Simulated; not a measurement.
## A convergence test on ZrSe2 (P-3m1): wavefunction cutoff

How far can the wavefunction cutoff be lowered for the gap of ZrSe2 (P-3m1)?

Calculated with an electronic-structure code; DFT, PBE, plane waves, PAW; PAW set soft_1.

This is a report of a sequence of runs, with most program output left out.

## Step 1: The structure

Symmetry: P-3m1, No. 164, trigonal system. The conventional cell has a = 3.766 Å, b = 3.766 Å, c = 6.150 Å, α = 90.00°, β = 90.00°, γ = 120.00°. Nearest to Zr lie 6 Se at 2.69 Å. Se has 3 Zr at 2.69 Å nearest. Farther neighbours and most contacts between anions are not listed.

Geometry: measured lattice cell, ions relaxed with PBE; the structure entry is the Materials Project's. The runs that relaxed it are not among those shown.

## Step 2: Wavefunction cutoff: 190 eV

Contents of input.yaml:

```yaml
crystal:
  lattice:
    - [3.766, 0.0, 0.0]
    - [-1.883, 3.261452, 0.0]
    - [0.0, 0.0, 6.15]
  atoms:
    - { symbol: Zr, position: [0.0, 0.0, 0.0] }
    - { symbol: Se, position: [0.6666666667, 0.3333333333, 0.7419461872] }
    - { symbol: Se, position: [0.3333333333, 0.6666666667, 0.2580538128] }
kpoints:
  mp_grid: { grid: [12, 12, 4] }
  band_path:
    path:
      - [0.0, 0.0, 0.0]
      - [0.49999998, 3.0e-08, 0.0]
      - [0.33333332, 0.33333337, 0.0]
      - [0.0, 0.0, 0.5]
      - [0.49999998, 3.0e-08, 0.5]
      - [0.33333332, 0.33333337, 0.5]
    npoints: 1
hamiltonian:
  xc: pbe
  pseudopotentials: { kind: paw, paw: { folder: soft_1 } }
scf:
  occupations: { method: fermi_dirac, width: 0.02 }
  n_extra_bands: 5
  max_iter: 80
output:
  eigenvalues: true
basis:
  ecutwfc: 190.0
```

Launch:

```
dft run input.yaml --threads 3 --pin off --max-ram 92160MiB --backend cuda --events-out ev --progress --plain --runs-dir out --devices 1 --max-vram 13GiB
```

Elapsed: 6.2 s, on 1 × NVIDIA H100 80GB HBM3 (shared by 6 runs) with 3 threads of AMD EPYC 7R13 (Zen 3), shared host; peak memory 0.92 GiB; 12 s of CPU time.

Numbers from this step:

```yaml
gap: 0.2880 eV
valence_top_at: Γ
conduction_bottom_at: L
least_direct_gap: 1.154 eV
```

The gap is indirect, with the least direct gap 0.87 eV higher.

## Step 3: Wavefunction cutoff: 290 eV

input.yaml: that of step 2 with these lines changed.

```diff
@@ -24,3 +24,3 @@
 scf:
-  occupations: { method: fermi_dirac, width: 0.02 }
+  occupations: { method: fixed }
   n_extra_bands: 5
@@ -30,2 +30,2 @@
 basis:
-  ecutwfc: 190.0
+  ecutwfc: 290.0
```

The job ended after 7.6 s (1 × NVIDIA H100 80GB HBM3 (shared by 6 runs) with 3 threads; peak memory 0.9 GiB).

Numbers from this step:

```
gap                  : 0.2153 eV
valence top at       : Γ
conduction bottom at : L
least direct gap     : 1.047 eV
```

The gap is 0.215 eV, −0.073 eV from the run before at this level.

## Step 4: Wavefunction cutoff: 420 eV (the default)

input.yaml, the sections that differ from step 3:

```yaml
kpoints:
  mp_grid: { grid: [12, 12, 4] }
  band_path:
    path:
      - [[0.0, 0.0, 0.0], [0.49999998, 3.0e-08, 0.0], [0.33333332, 0.33333337, 0.0], [0.0, 0.0, 0.0], [0.0, 0.0, 0.5], [0.49999998, 3.0e-08, 0.5], [0.33333332, 0.33333337, 0.5], [0.0, 0.0, 0.5]]
      - [[0.49999998, 3.0e-08, 0.5], [0.49999998, 3.0e-08, 0.0]]
      - [[0.33333332, 0.33333337, 0.5], [0.33333332, 0.33333337, 0.0]]
    npoints: 10
scf:
  occupations: { method: fermi_dirac, width: 0.02 }
  n_extra_bands: 5
output:
  eigenvalues: true
  write_density: true
  write_potential: true
  elf: true
  volumetric_format: npy
# crystal, hamiltonian: as in step 3
# basis: removed
```

Wall time 7 s (1 × NVIDIA H100 80GB HBM3 (shared by 6 runs) with 3 threads); peak memory 0.94 GiB; 5.4 s of CPU time.

This step gave:

* gap: 0.2121 eV
* valence top at: Γ
* conduction bottom at: L
* least direct gap: 1.044 eV

The gap is 0.212 eV, −0.003 eV from the run before at this level.

## Step 5: Wavefunction cutoff: 630 eV

input.yaml, the sections that differ from step 4:

```yaml
kpoints:
  mp_grid: { grid: [12, 12, 4] }
  band_path:
    path:
      - [0.0, 0.0, 0.0]
      - [0.49999998, 3.0e-08, 0.0]
      - [0.33333332, 0.33333337, 0.0]
      - [0.0, 0.0, 0.5]
      - [0.49999998, 3.0e-08, 0.5]
      - [0.33333332, 0.33333337, 0.5]
    npoints: 1
scf:
  occupations: { method: fixed }
  n_extra_bands: 5
  max_iter: 80
output:
  eigenvalues: true
basis:
  ecutwfc: 630.0
# crystal, hamiltonian: as in step 4
```

Wall time 7.9 s (1 × NVIDIA H100 80GB HBM3 (shared by 6 runs) with 3 threads); peak memory 0.92 GiB; 7 s of CPU time.

This step gave:

* gap: 0.2121 eV
* valence top at: Γ
* conduction bottom at: L
* least direct gap: 1.044 eV

The gap is 0.212 eV, as in the run before at this level.

## Step 6: The series

Differences are against the last row; a negative gap means that bands overlap, and a run with a band path holds that path's time. Times are wall times on 1 × NVIDIA H100 80GB HBM3 (shared by 6 runs) with 3 threads of AMD EPYC 7R13 (Zen 3), shared host, good to a factor of about two.

```tsv
wavefunction cutoff	gap (eV)	direct gap (eV)	gap error (eV)	energy error (meV/atom)	irreducible k	time
190 eV	0.288	1.154	+0.076	+3557.3	69	6.2 s
290 eV	0.215	1.047	+0.003	+45.4	69	7.6 s
420 eV	0.212	1.044	+0.000	+0.4	69	7 s
630 eV	0.212	1.044	+0.000	+0.0	69	7.9 s
```

## Step 7: Summary of results

```json
{"190 eV": "0.288 eV", "290 eV": "0.215 eV", "420 eV": "0.212 eV", "630 eV": "0.212 eV"}
```

The gap holds to 0.02 eV from 290 eV on. At 190 eV the gap is off by +0.076 eV and the energy by +3557 meV/atom.

[Paths, hosts, dates, memory and timing lines, banners, echoed tables and standing remarks are left out of the program output.]

[Logs are printed without paths, hosts, clocks, repeated set-up lines and the standing remarks that a program may print on its own settings, such as how far it seeks lower states.]

[Runs of the session that timed out or met a known fault of the program may be left out.]

[Cells called generated may have been cut or substituted from an entry of the Crystallography Open Database or the Materials Project.]

[Hosts, paths, dates, database ids (printed as entryN), source tags and the programs' standing remarks are cut or masked in the printed files.]
